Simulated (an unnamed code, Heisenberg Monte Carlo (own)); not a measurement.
## FeO: a mean-field model with two kinds of site, by hand

Given the couplings of FeO, at what temperature do the two kinds of site order in mean field, and which carries the larger order?

Method: LDA with U = 5.85 eV on Fe d; plane-wave spin-polarised DFT, collinear, default PAW files, exchange couplings from one run's states, in the unnamed code.

In doubt: couplings from runs with rigid moments are approximate, which bears on exchange couplings and what follows from them.

### 1. Set-up

Symmetry: C2/m, No. 12, monoclinic system. Conventional cell: a = 5.365 Å, b = 3.049 Å, c = 5.275 Å, α = 90.00°, β = 92.55°, γ = 90.00°. Nearest to Fe lie 6 O at 2.19 to 2.30 Å. Fe has 6 O at 2.17 to 2.21 Å nearest. O has 6 Fe at 2.17 to 2.30 Å nearest. Farther neighbours and most contacts between anions are not listed.

### 2. Given

Contents of input.yaml:

```yaml
crystal:
  lattice:
    - [2.682362, -1.52443, 0.0]
    - [2.682362, 1.52443, 0.0]
    - [-0.234311, 0.0, 5.269449]
  atoms:
    - { symbol: Fe, position: [0.0, 0.0, 0.0], spin: 3.5 }
    - { symbol: Fe, position: [0.0, 0.0, 0.5], spin: -3.4 }
    - { symbol: O, position: [0.664533, 0.664533, 0.255701] }
    - { symbol: O, position: [0.335467, 0.335467, 0.744299] }
magnetization:
  spin_polarized: true
kpoints:
  mp_grid: { grid: [8, 8, 4] }
  band_path:
    path:
      - [0.0, 0.0, 0.0]
      - [-0.3309055015, 0.3309055015, 0.0]
      - [-0.6690944985, -0.3309055015, 0.0]
      - [-0.5, -0.5, 0.0]
      - [0.0, 0.0, 0.0]
      - [-0.5, -0.5, 0.5]
      - [-0.672749856, -0.327250144, 0.5]
    npoints: 11
hamiltonian:
  xc: lda
  hubbard:
    sites:
      - { species: Fe, l: d, u_eff: 5.85, starting_ns: occupation_matrices }
scf:
  occupations: { method: fermi_dirac, width: 0.05 }
  lower_state_search: "off"
output:
  write_bands: true
  eigenstates:
    nscf_kmesh: { grid: [8, 8, 4] }
    top_band: c44
    exchange_couplings: { magnetic: [{ species: Fe }] }
checkpoint:
  read: ground.run
```

The run is started by

```console
$ dft run input.yaml --threads 2 --pin off --max-ram 5120MiB --backend cpu --events-out ev --progress --plain --runs-dir out
```

Numbers of over 12 decimals in the logs are rounded to 6 here.

Output:

```text
[...]
k-point 1 ↑: bands = [... 18 lower, 9.4449, 10.3208, 10.6427, 10.6602, 13.9008, 15.0974, 15.2480, 15.9470, ... 5 higher]
  k-point 2 ↑: bands = [... 18 lower, 9.2117, 10.1870, 10.7197, 10.9231, 14.9617, 15.1922, 15.3688, 15.8471, ... 5 higher]
  k-point 77 ↓: bands = [... 18 lower, 8.6820, 10.4585, 10.6424, 10.8645, 14.1982, 15.6843, 15.8908, 16.1295, ... 5 higher]
Occupation matrices written to <dir>
[key lines of the parts left out:]
SCF converged after 11 iterations
Magnetization: 0.0000 μB (22.0000 up, 22.0000 down)
Free energy (F): -9944.607038 eV
Fermi energy:    12.035012 eV
```

Elapsed: 3.6 min, on 2 threads of Arm Neoverse V2, shared host; peak memory 0.89 GiB.

This run about the antiferromagnetic state, at constrained moments, gave the couplings below, with E = −Σ J_ij e_i·e_j over ordered pairs of unit vectors. The magnetic atoms fall into two kinds: Fe(A) (Fe1) and Fe(B) (Fe2). For one atom of each kind the table lists the shells whose term z × |J| reaches 1 % of the larger total from either end (a cut chosen so that the result stays within 4 % of the full sum); s is +1 for parallel and −1 for opposed moments in this state.

| from | to | distance (Å) | z | s | J (meV) | z s J (meV) |
| --- | --- | --- | --- | --- | --- | --- |
| Fe(A) | Fe(A) | 3.05 | 2 | +1 | -0.912 | -1.82 |
| Fe(A) | Fe(A) | 3.09 | 4 | +1 | 1.17 | 4.68 |
| Fe(A) | Fe(A) | 5.27 | 2 | +1 | -0.129 | -0.258 |
| Fe(A) | Fe(A) | 6.01 | 4 | +1 | -0.0548 | -0.219 |
| Fe(A) | Fe(A) | 6.10 | 2 | +1 | -0.118 | -0.236 |
| Fe(A) | Fe(A) | 6.17 | 4 | +1 | -0.0577 | -0.231 |
| Fe(A) | Fe(A) | 7.39 | 4 | +1 | -0.0731 | -0.292 |
| Fe(A) | Fe(B) | 2.64 | 2 | -1 | 3.71 | -7.42 |
| Fe(A) | Fe(B) | 3.98 | 4 | -1 | -2.36 | 9.44 |
| Fe(A) | Fe(B) | 4.03 | 4 | -1 | -1.86 | 7.44 |
| Fe(A) | Fe(B) | 4.14 | 4 | -1 | -1.96 | 7.84 |
| Fe(B) | Fe(A) | 2.64 | 2 | -1 | 3.71 | -7.42 |
| Fe(B) | Fe(A) | 3.98 | 4 | -1 | -2.36 | 9.44 |
| Fe(B) | Fe(A) | 4.03 | 4 | -1 | -1.86 | 7.44 |
| Fe(B) | Fe(A) | 4.14 | 4 | -1 | -1.96 | 7.84 |
| Fe(B) | Fe(B) | 3.05 | 2 | +1 | 1.51 | 3.02 |
| Fe(B) | Fe(B) | 3.09 | 4 | +1 | 0.617 | 2.47 |
| Fe(B) | Fe(B) | 6.01 | 4 | +1 | -0.0611 | -0.244 |
| Fe(B) | Fe(B) | 6.17 | 4 | +1 | -0.15 | -0.6 |
| Fe(B) | Fe(B) | 7.56 | 4 | +1 | -0.068 | -0.272 |

### 3. The molecular fields

Let m_A and m_B be the thermal means along each atom's own direction. Each pair counts twice, so an atom of kind a feels h_a = 2 Σ_b M_ab m_b, with M_ab the sum of z s J from a to the atoms of kind b. For classical unit spins m_a ≈ h_a/(3 k_BT) near the transition, so order sets in where k_BT = (2/3) λ, with λ the largest eigenvalue of M.

| M (meV) | to Fe(A) | to Fe(B) |
| --- | --- | --- |
| from Fe(A) | 1.620 | 17.3 |
| from Fe(B) | 17.3 | 4.372 |

λ = (M_AA + M_BB)/2 + √[((M_AA − M_BB)/2)² + M_AB M_BA] = 2.996 + √[(-1.376)² + 299.3] = 20.4 meV, so T = 2 × 20.35 / (3 × 0.08617) = 157 K. The program, with all shells, gives 156 K.

### 4. Results

| Property | Result |
| --- | --- |
| largest eigenvalue of M | 20.4 meV |
| mean-field temperature by hand | 157 K |
| mean-field temperature of the program | 156 K |

**Reading.** The 2 × 2 matrix gives a mean-field temperature of 157 K, 0.90 % from the program's value. The eigenvector has m_B/m_A = 1.1: just below the transition both kinds order alike. With fluctuations the other estimates are 110 K by Tyablikov, 106 K by Monte Carlo (own code), smoothed heat-capacity peak and 117 K by its susceptibility peak.

**Limits.** On simple test lattices, Monte Carlo cells of this size put the heat-capacity peak about 5 % under the transition. In sibling runs with other settings (the kind of rotation and strain; 1 of 7 at rigid moments) the mean-field temperature, where this order stays the lowest by its couplings, runs from 131 to 196 K. This exercise is set only for crystals whose listed pairs give the program's mean-field value within 4 %, so that agreement is no test of the method. Temperatures are for classical spins of fixed length. Moments collapsed or turned in other starts, so a Heisenberg model is a rough guide here. The cell is a computed entry of a database, at its computed volume; whether it is the phase that this substance takes at low temperature was not checked, so the results belong to this structure alone. The program's own search for lower states was off in the run that this rests on.

[Logs and program files are shortened in this print: banners, set-up blocks, solver, clock and traceback lines can be left out without a mark of their own.]

[Logs are printed without paths, hosts, clocks, repeated set-up lines and the standing remarks that a program may print on its own settings, such as how far it seeks lower states.]

[Hosts, paths, dates, database ids (printed as entryN), source tags and the programs' standing remarks are cut or masked in the printed files.]

[Where a cell is said to come from a database of computed structures, the database is the Materials Project.]
